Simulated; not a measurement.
# Optical spectrum of CdCl2 (model structure), level by level

How far do the settings move the optical read-outs of CdCl2 (model structure)? The cell was made here by substitution or stacking, whether or not such a phase is known.

Main program and level: unnamed code; DFT, PBE, plane-wave PAW, default files, scalar-relativistic, independent-particle optical response without local fields.

In doubt: masses and optical values from hybrid runs of this build are listed as unsure, which bears on optical spectra.

## (1) The structure

The cell holds 3 atoms: 1 Cd and 2 Cl. Cell: a = 3.617 Å, b = 3.617 Å, c = 29.498 Å, α = 90.0°, β = 90.0°, γ = 60.0°. All Br replaced by Cl in a single layer of CdBr2. Vacuum lies along c. The height across the vacuum is the one that the program set for its solve, not the one typed.

## (2) Relaxation

Spectra hang on bond lengths, so the cell is first brought to its minimum.

This step: DFT, PBE, plane-wave PAW, default files, scalar-relativistic, relaxation.

input.yaml

```yaml
crystal:
  lattice:
    - [3.61671875, 0.0, 0.0]
    - [1.80835938, 3.13217031, 0.0]
    - [0.0, 0.0, 19.11166667]
  atoms:
    - { symbol: Cd, position: [0.66666667, 0.66666667, 0.5] }
    - { symbol: Cl, position: [0.0, 0.0, 0.57453876] }
    - { symbol: Cl, position: [0.33333333, 0.33333333, 0.42546124] }
  periodic: [true, true, false]
kpoints:
  mp_grid: { grid: [9, 9, 1] }
scf:
  occupations: { method: fermi_dirac, width: 0.05 }
hamiltonian:
  xc: pbe
  pseudopotentials: { kind: paw }
output:
  forces: true
  stress: true
relax:
  f_tol: 0.02
  max_steps: 50
  cell: {}
```

Run with:

```
dft run input.yaml --threads 4 --pin off --max-ram 8192MiB --backend cpu --events-out ev --progress --plain --runs-dir out
```

Numbers of over 12 decimals in the logs are rounded to 6 here.

Log:

```text
[...]
F+E_penalty+E_count = -10416.76317032 eV   max|allowed force component| = 6.813e-4 eV/Å   (the final SCF, on the basis selected at the relaxed cell)
  cell:  # Å, volume = 389.4064 Å³
    - [3.904255, -3.116253920069198e-9, 0]
    - [1.952128, 3.381184, 0]
    - [0, 0, 29.498240]
  atoms:
    - { symbol: Cd, position: [0.666667, 0.666667, 0.323946] }
    - { symbol: Cl, position: [0, 1.9723226791702736e-19, 0.372653] }
    - { symbol: Cl, position: [0.333333, 0.333333, 0.275239] }
[key lines of the parts left out:]
SCF converged after 6 iterations
Free energy (F): -10416.763170 eV
Fermi energy:    -6.016104 eV
P = ½ c Tr σ = 0.0078 N/m
```

Run time: 8.3 s. Hardware: 4 threads of Intel Xeon Platinum 8375C at 2.90GHz (Ice Lake), shared host; peak memory 0.72 GiB; 29 s of CPU time.

With the open boundary the program solves in a cell lengthened to 29.5 Å along the normal; volumes below are of that cell.

Relaxation path:

```tsv
step	energy less that of the first step (eV)	largest force component (eV/Å)	volume (Å³)
1	0.0000	1.2363	334.16
2	-0.3268	0.1725	359.16
3	-0.3767	0.0515	377.89
4	-0.3840	0.0001	388.40
5*	-0.3859	0.0003	388.40
6	-0.3859	0.0007	389.41
7*	-0.3859	0.0007	389.41
```

Relaxation steps marked * repeat the geometry before them on a plane-wave basis chosen anew for their cell, so energy and pressure can jump there.

The run keeps the 12 symmetry operations that it works with, so distortions that break them were not tested.

```tsv
cell as run	before	after	change
a (Å)	3.617	3.904	+8.0 %
b (Å)	3.617	3.904	+8.0 %
```

The atoms that moved most (Å, along periodic axes as changes of fractional coordinates times the final cell, across vacuum about the mean position):

```tsv
atom	dx	dy	dz	length
Cl2	0.000	0.000	0.012	0.012
Cl3	0.000	0.000	-0.012	0.012
```

Final coordinates:

```xyz
3
Lattice="3.9043 0.0000 0.0000 1.9521 3.3812 0.0000 0.0000 0.0000 29.4982" Properties=species:S:1:pos:R:3
Cd    3.9043    2.2541    9.5558
Cl    0.0000    0.0000   10.9926
Cl    1.9521    1.1271    8.1191
```

The relaxation ends with a largest force component of 6.8e-4 eV/Å.

## (3) Spectrum

The spectrum is a sum over vertical transitions between filled and empty bands at the fixed density, so many empty bands are needed.

This step: DFT, PBE, plane-wave PAW, default files, scalar-relativistic, independent-particle optical response without local fields.

input.yaml

```yaml
crystal:
  lattice:
    - [3.9042552544, -3.1e-09, 0.0]
    - [1.9521276299, 3.3811842316, 0.0]
    - [0.0, 0.0, 17.87]
  atoms:
    - { symbol: Cd, position: [0.6666666667, 0.6666666667, 0.5] }
    - { symbol: Cl, position: [0.0, 0.0, 0.580401794] }
    - { symbol: Cl, position: [0.3333333333, 0.3333333333, 0.419598206] }
kpoints:
  mp_grid: { grid: [8, 8, 1] }
scf:
  occupations: { method: fixed }
hamiltonian:
  xc: pbe
  pseudopotentials: { kind: paw }
output:
  optics:
    e_range: [0, 20]
    de: 0.05
    sigma: 0.05
    nscf_kmesh: { grid: [15, 15, 1] }
    bands: { spectra_wanted_up_to: 20 }
```

Log:

```text
[...]
Crystal: 3 atoms, lattice volume = 235.902 Å³
Basis set: ecut = 420 eV, 4655 PW (Γ)
Bands: 21, of which v1, the nominal top of the filled ones, is band 17 counted from 1 (16 counted from 0)
[...]
k-points: 10 of 64
[...]
SCF 1 converged in 9 iterations: F = -10416.763181 eV  dr2 = 7.17e-12
[...]
SCF converged after 9 iterations
Free energy (F): -10416.763181 eV
[...]
Fermi energy:    -4.319117 eV
[...]
(head of the table of spectra)
# eps_inf(xx yy zz) = 1.965703 1.965703 1.856592
# eps_inf_bands = all
# eps_inf_summed_bands(xx yy zz) = 1.935586 1.935586 1.826383
# eps_inf_completed(xx yy zz) = 1.965703 1.965703 1.856592
# k_sum = mesh_cells
# eps2_relative_error = 0.0003
# eps_inf_relative_error = 0.0041
# f_sum_n_eff(xx yy zz) = 17.230535 17.230535 17.194425 of n_electrons = 34.000000
# f_sum_n_eff_momentum_only(xx yy zz) = 19.323599 19.323599 19.166176
# n_bands = 78
# n_bands_set_by = photon_energy
# valid_up_to_ev = 25.856527
# evaluated_top_ev = 129.150000
# all_electron_strengths = true
# band_completion = completed
# lanczos_steps = 7
# wanted_up_to_ev = 20.000000
# change_inside_cells = 0.0007 (estimated)
```

Wall time 17 s (4 threads); peak memory 1.3 GiB.

This step gave:

```
static polarisability along x                         : 1.373 Å
onset (0.5 % absorbance, or the direct gap if higher) : 4.354 eV
strongest absorbance peak                             : 7.201 eV
peak absorbance                                       : 27.55 %
least direct gap on the mesh                          : 3.902 eV
bands summed                                          : 78
spectra valid up to                                   : 25.86 eV
program's estimate of the k-sum error in Im epsilon   : 0.03 %
electrons in the f-sum                                : 17.23
```

The absorbance of the free sheet, E ∥ x or y has structure finer than the step of the table below, so its rows give means over 0.5 eV, whole bins alone (the curve runs from 0 to 20 eV). Peaks (eV: height): 6.10: 14.8, 7.20: 27.6, 9.80: 15.7, 11.05: 16.0, 13.10: 9.89, 15.55: 7.96.

The absorbance of the free sheet, E ∥ x or y by photon energy; means over each step:

```tsv
photon energy (eV)	absorbance of the free sheet, E ∥ x or y (%)
3.5	0
4.0	0.0886
4.5	2.20
5.0	3.32
5.5	3.25
6.0	9.02
6.5	8.56
7.0	12.2
7.5	9.56
8.0	5.13
8.5	5.10
9.0	7.47
9.5	10.3
10.0	11.8
10.5	10.6
11.0	11.3
11.5	8.16
12.0	5.70
12.5	6.55
13.0	7.96
13.5	5.65
14.0	5.31
14.5	5.98
15.0	5.28
15.5	6.51
16.0	6.23
16.5	4.58
17.0	3.95
17.5	3.59
18.0	4.51
18.5	4.09
19.0	4.08
19.5	3.33
```

## (4) Hybrid HSE06

A hybrid functional mixes in exact exchange, which opens the gap towards quasiparticle values at a higher cost.

This step: DFT, HSE06, plane-wave PAW, default files, scalar-relativistic, independent-particle optical response without local fields.

Changes to input.yaml since step 3:

```diff
@@ -10,7 +10,8 @@
 kpoints:
-  mp_grid: { grid: [8, 8, 1] }
+  mp_grid: { grid: [5, 5, 1] }
 scf:
   occupations: { method: fixed }
+  n_extra_bands: 16
 hamiltonian:
-  xc: pbe
+  xc: hse06
   pseudopotentials: { kind: paw }
@@ -20,4 +21,4 @@
     de: 0.05
-    sigma: 0.05
-    nscf_kmesh: { grid: [15, 15, 1] }
-    bands: { spectra_wanted_up_to: 20 }
+    sigma: 0.15
+    nscf_kmesh: { grid: [9, 9, 1] }
+    bands: scf
```

Log:

```text
[...]
Crystal: 3 atoms, lattice volume = 235.902 Å³
Basis set: ecut = 420 eV, 4655 PW (Γ)
Bands: 33, of which v1, the nominal top of the filled ones, is band 17 counted from 1 (16 counted from 0)
[...]
k-points: 5 of 25
[...]
SCF 3 converged in 6 iterations: F = -10421.971012 eV  dr2 = 6.93e-12
[...]
SCF 4 converged in 3 iterations: F = -10421.971012 eV  dr2 = 5.43e-12
[...]
Free energy (F): -10421.971012 eV
[...]
Fermi energy:    -5.280862 eV
[...]
(head of the table of spectra)
# eps_inf(xx yy zz) = 1.662239 1.662239 1.586094
# eps_inf_bands = summed_by_request
# eps_inf_summed_bands(xx yy zz) = 1.662239 1.662239 1.586094
# k_sum = mesh_points (a hybrid's exchange is known at the k-points alone)
# f_sum_n_eff(xx yy zz) = 12.934991 12.934991 12.602812 of n_electrons = 34.000000
# f_sum_n_eff_momentum_only(xx yy zz) = 11.134534 11.134534 10.924925
# n_bands = 33
# valid_up_to_ev = 12.252101
# loss_band_truncation_warned_of = loss_summed_bands_zz
# evaluated_top_ev = 122.300000
# all_electron_strengths = true
```

Wall time 5.6 min (4 threads); peak memory 2 GiB.

Read-outs, printed or worked out from the files:

| Property | Result |
| --- | --- |
| static polarisability along x | 0.9417 Å |
| least direct gap on the mesh | 5.297 eV |
| bands summed | 33 |
| spectra valid up to | 12.25 eV |
| electrons in the f-sum | 12.93 |

The sum runs over mesh points 0.21 Å⁻¹ apart with no interpolation, so peaks are partly noise of the mesh and static values carry its error.

The runs together. The absorbance of the free sheet by photon energy; read off at these points:

```tsv
photon energy (eV)	base run (%)	hybrid HSE06 (%)
3.0	0	0
4.0	0.0768	0
5.0	3.37	0
6.0	7.72	0.821
7.0	8.04	3.70
7.2	27.6	6.78
8.0	4.96	13.3
8.6	6.31	17.6
9.0	6.77	17.2
9.8	15.7	6.22
10.0	9.70	6.13
10.7	12.3	8.83
11.0	11.7	7.96
12.0	5.38	13.2
13.0	7.84	-
14.0	6.09	-
15.0	4.80	-
16.0	6.60	-
17.0	4.09	-
18.0	4.52	-
19.0	4.50	-
20.0	2.92	-
```

The static polarisability goes from 1.37 to 0.942 Å and the least direct gap goes from 3.90 to 5.30 eV, at 20 times the base run's time. The lines are 0.15 eV wide here and 0.05 eV there, which moves peaks by itself. Part of this change is the error of a sum at mesh points without interpolation, not the method.

## (5) Open boundary along the normal

A sheet's results per area should not hang on the cell's height; this step tests that.

This step: DFT, PBE, plane-wave PAW, default files, scalar-relativistic, independent-particle optical response without local fields.

input.yaml

```yaml
crystal:
  lattice:
    - [3.9042552544, -3.1e-09, 0.0]
    - [1.9521276299, 3.3811842316, 0.0]
    - [0.0, 0.0, 17.87]
  atoms:
    - { symbol: Cd, position: [0.6666666667, 0.6666666667, 0.5] }
    - { symbol: Cl, position: [0.0, 0.0, 0.580401794] }
    - { symbol: Cl, position: [0.3333333333, 0.3333333333, 0.419598206] }
  periodic: [true, true, false]
kpoints:
  mp_grid: { grid: [8, 8, 1] }
scf:
  occupations: { method: fixed }
hamiltonian:
  xc: pbe
  pseudopotentials: { kind: paw }
output:
  optics:
    e_range: [0, 20]
    de: 0.05
    sigma: 0.05
    nscf_kmesh: { grid: [15, 15, 1] }
    bands: { spectra_wanted_up_to: 20 }
```

Log:

```text
[...]
Crystal: 3 atoms, lattice volume = 390.052 Å³
Basis set: ecut = 420 eV, 7719 PW (Γ)
Bands: 21, of which v1, the nominal top of the filled ones, is band 17 counted from 1 (16 counted from 0)
[...]
k-points: 10 of 64
[...]
SCF 1 converged in 10 iterations: F = -10416.763197 eV  dr2 = 1.48e-12
[...]
SCF converged after 10 iterations
Free energy (F): -10416.763197 eV
[...]
Fermi energy:    -8.046517 eV
[...]
(head of the table of spectra)
# eps_inf(xx yy zz) = 1.584030 1.584030 1.518054
# eps_inf_bands = all
# eps_inf_summed_bands(xx yy zz) = 1.566584 1.566584 1.500503
# eps_inf_completed(xx yy zz) = 1.584030 1.584030 1.518054
# k_sum = mesh_cells
# eps2_relative_error = 0.0004
# eps_inf_relative_error = 0.0051
# f_sum_n_eff(xx yy zz) = 17.462313 17.462313 17.408227 of n_electrons = 34.000000
# f_sum_n_eff_momentum_only(xx yy zz) = 19.483615 19.483615 19.340065
# n_bands = 104
# n_bands_set_by = photon_energy
# valid_up_to_ev = 26.425499
# evaluated_top_ev = 130.250000
# all_electron_strengths = true
# band_completion = completed
# lanczos_steps = 5
# wanted_up_to_ev = 20.000000
# change_inside_cells = 0.0003 (estimated)
```

It took 36 s on 4 threads; peak memory 1.5 GiB; 2.2 min of CPU time.

This step gave:

* static polarisability along x: 1.373 Å
* least direct gap on the mesh: 3.902 eV
* bands summed: 104
* spectra valid up to: 26.43 eV
* program's estimate of the k-sum error in Im epsilon: 0.04 %
* electrons in the f-sum: 17.46

The absorbance of the free sheet has structure finer than the step of the table below, so its rows give means over 0.5 eV, whole bins alone (the curve runs from 0 to 20 eV). Peaks (eV: height): base run 6.10: 14.8, 7.20: 27.6, 9.80: 15.7, 11.05: 16.0, 13.10: 9.89, 15.55: 7.96; open boundary along the normal 6.10: 14.8, 7.20: 27.5, 9.80: 15.8, 11.05: 16.0, 12.75: 9.10, 15.70: 7.77.

The runs together. Table of absorbance of the free sheet by photon energy; means over each step:

```tsv
photon energy (eV)	base run (%)	open boundary along the normal (%)
3.5	0	0
4.0	0.0886	0.0887
4.5	2.20	2.20
5.0	3.32	3.32
5.5	3.25	3.25
6.0	9.02	9.02
6.5	8.56	8.56
7.0	12.2	12.2
7.5	9.56	9.55
8.0	5.13	5.20
8.5	5.10	4.92
9.0	7.47	7.95
9.5	10.3	9.99
10.0	11.8	11.9
10.5	10.6	10.5
11.0	11.3	10.8
11.5	8.16	8.65
12.0	5.70	6.01
12.5	6.55	6.54
13.0	7.96	7.47
13.5	5.65	6.18
14.0	5.31	5.14
14.5	5.98	5.76
15.0	5.28	5.72
15.5	6.51	6.44
16.0	6.23	6.25
16.5	4.58	4.30
17.0	3.95	3.90
17.5	3.59	3.83
18.0	4.51	4.25
18.5	4.09	4.28
19.0	4.08	4.07
19.5	3.33	3.34
```

The static polarisability stays at 1.37 Å, the least direct gap stays at 3.90 eV, the onset stays at 4.35 eV and the strongest peak stays at 7.20 eV, at 2.1 times the base run's time.

## (6) Another setting tried

In this try the input is made faulty on purpose, to show what that does.

Changes to input.yaml since step 5:

```diff
@@ -9,3 +9,2 @@
     - { symbol: Cl, position: [0.3333333333, 0.3333333333, 0.419598206] }
-  periodic: [true, true, false]
 kpoints:
@@ -14,2 +13,3 @@
   occupations: { method: fixed }
+  max_iter: 60
 hamiltonian:
@@ -24 +24,2 @@
     bands: { spectra_wanted_up_to: 20 }
+    nbands: true
```

Log:

```text
Error: YAML parse error: error: line 25 column 5: unknown field `nbands`, expected one of e_range, de, sigma, scheme, scissors, drude_damping, nscf_kmesh, kdotp_interpolation, bands, direct_gap_floor, off_mesh_gap_check, smearing_carriers
  --> <input>:25:5
   |
23 |     nscf_kmesh: { grid: [15, 15, 1] }
24 |     bands: { spectra_wanted_up_to: 20 }
25 |     nbands: true
   |     ^ unknown field `nbands`, expected one of e_range, de, sigma, scheme, scissors, drude_damping, nscf_kmesh, kdotp_interpolation, bands, direct_gap_floor, off_mesh_gap_check, smearing_carriers
```

The job ended after 0.02 s (4 threads; peak memory 0.03 GiB).

The run ended with an error.

The program's message: “Error: YAML parse error: error: line 25 column 5: unknown field `nbands`, expected one of e_range, de, sigma, scheme, scissors, drude_damping, nscf_kmesh, kdotp_interpolation, bands, direct_gap_floor, …”

The change that led to it: output.optics.nbands = true.

The cure is to go back to the base run's input.

## (7) Spin-orbit coupling

Spin-orbit coupling splits p, d and f bands, most on heavy atoms, and doubles the states to solve for.

This step: DFT, PBE, plane-wave PAW, default files, with spin-orbit coupling, independent-particle optical response without local fields.

Changes to input.yaml since step 6:

```diff
@@ -13,6 +13,8 @@
   occupations: { method: fixed }
-  max_iter: 60
 hamiltonian:
   xc: pbe
-  pseudopotentials: { kind: paw }
+  pseudopotentials: { kind: paw_fr }
+magnetization:
+  noncollinear: true
+  spin_orbit: true
 output:
@@ -24,2 +26 @@
     bands: { spectra_wanted_up_to: 20 }
-    nbands: true
```

Log:

```text
[...]
Crystal: 3 atoms, lattice volume = 235.902 Å³
Basis set: ecut = 420 eV, 4655 PW (Γ)
Bands: 42, of which v1, the nominal top of the filled ones, is band 34 counted from 1 (33 counted from 0)
[...]
k-points: 10 of 64
[...]
SCF 1 converged in 10 iterations: F = -10419.465922 eV  dr2 = 3.30e-12
[...]
SCF converged after 10 iterations
Magnetization: |M| = 0.0000 μB,  M = (+0.0000, +0.0000, +0.0000) μB
[...]
Free energy (F): -10419.465922 eV
[...]
Fermi energy:    -4.292283 eV
[...]
(head of the table of spectra)
# eps_inf(xx yy zz) = 1.966635 1.966635 1.857182
# eps_inf_bands = all
# eps_inf_summed_bands(xx yy zz) = 1.936510 1.936510 1.826964
# eps_inf_completed(xx yy zz) = 1.966635 1.966635 1.857182
# k_sum = mesh_cells
# eps2_relative_error = 0.0014
# eps_inf_relative_error = 0.0041
# f_sum_n_eff(xx yy zz) = 17.237333 17.237333 17.201041 of n_electrons = 34.000000
# f_sum_n_eff_momentum_only(xx yy zz) = 19.328947 19.328947 19.171376
# n_bands = 156
# n_bands_set_by = photon_energy
# valid_up_to_ev = 25.886473
# evaluated_top_ev = 129.150000
# all_electron_strengths = true
# band_completion = completed
# lanczos_steps = 7
# wanted_up_to_ev = 20.000000
# change_inside_cells = 0.0006 (estimated)
```

The job ended after 2.1 min (4 threads; peak memory 2.4 GiB; 8 min of CPU time).

Read-outs, printed or worked out from the files:

| Property | Result |
| --- | --- |
| static polarisability along x | 1.375 Å |
| onset (0.5 % absorbance, or the direct gap if higher) | 4.313 eV |
| strongest absorbance peak | 7.184 eV |
| peak absorbance | 26.28 % |
| least direct gap on the mesh | 3.877 eV |
| bands summed | 156 |
| spectra valid up to | 25.89 eV |
| program's estimate of the k-sum error in Im epsilon | 0.14 % |
| electrons in the f-sum | 17.24 |

[end of part 1 of 2]

[Logs are printed without paths, hosts, clocks, repeated set-up lines and the standing remarks that a program may print on its own settings, such as how far it seeks lower states.]

[Hosts, paths, dates, database ids (printed as entryN), source tags and the programs' standing remarks are cut or masked in the printed files.]
